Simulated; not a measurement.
Consider Bi2Te2Se (layers cut from the bulk crystal).

The cell holds 5 atoms: 2 Te, 2 Bi and 1 Se. Its edges and angles: a = 4.271 Å, b = 4.271 Å, c = 37.700 Å, α = 90.0°, β = 90.0°, γ = 120.0°. It derives from Bi2Te2Se. Vacuum lies along c.

```xyz
5
Lattice="4.2709 0.0000 0.0000 -2.1354 3.6987 0.0000 0.0000 0.0000 37.7000" Properties=species:S:1:pos:R:3
Te    0.0000    1.6244   15.2166
Bi    2.1354    0.3915   16.9996
Se    2.1354    2.8573   18.8500
Bi    0.0000    1.6244   20.7004
Te    2.1354    0.3915   22.4834
```

The structure was relaxed with PBE-D3(BJ). The runs that relaxed it are not among those shown. Spin-orbit coupling is left out unless a run names it.

Gaps computed with an electronic-structure code without a self-energy: PBE 0.93 eV.

Q: Estimate the G0W0@PBE gap with 6×6×1 mesh, 708 empty bands, screening to 65 eV, PAW set soft_1 files.

About 1.56 eV: on its mesh the run moves the gap from 1.11 eV by +0.45 eV. Bands and cutoff are finite, so the gap is not at the basis limit. The miss can reach some tenths of an eV and take either sign; the mesh is an error of its own. Where an edge is built on 6p states of lead, bismuth or thallium, scalar-relativistic gaps usually stand too wide, by a few tenths to over one eV. The mesh in the plane is coarse for a sheet; gap and any exciton binding can still move on denser ones. The many-body steps are scalar-relativistic: spin-orbit coupling is not in them.

Wall times of the underlying runs (PBE, Bi2Te2Se, 5 atoms, k-mesh 6×6×1, cutoff 420 eV), all on 4 threads of Intel Xeon 6975P-C (Granite Rapids), shared host:

| run | empty bands | screening cutoff | frequencies | wall time |
| --- | --- | --- | --- | --- |
| SCF and bands | – | – | – | 5.7 s |
| G0W0 | 708 | 65 eV | contour deformation | 5.5 min |

[Paths, hosts, dates, memory and timing lines, banners, echoed tables and standing remarks are left out of the program output.]

[Logs are printed without paths, hosts, clocks, repeated set-up lines and the standing remarks that a program may print on its own settings, such as how far it seeks lower states.]

[Runs of the session that timed out or met a known fault of the program may be left out.]

[Cells called generated may have been cut or substituted from an entry of the Crystallography Open Database or the Materials Project.]

[Hosts, paths, dates, database ids (printed as entryN), source tags and the programs' standing remarks are cut or masked in the printed files.]
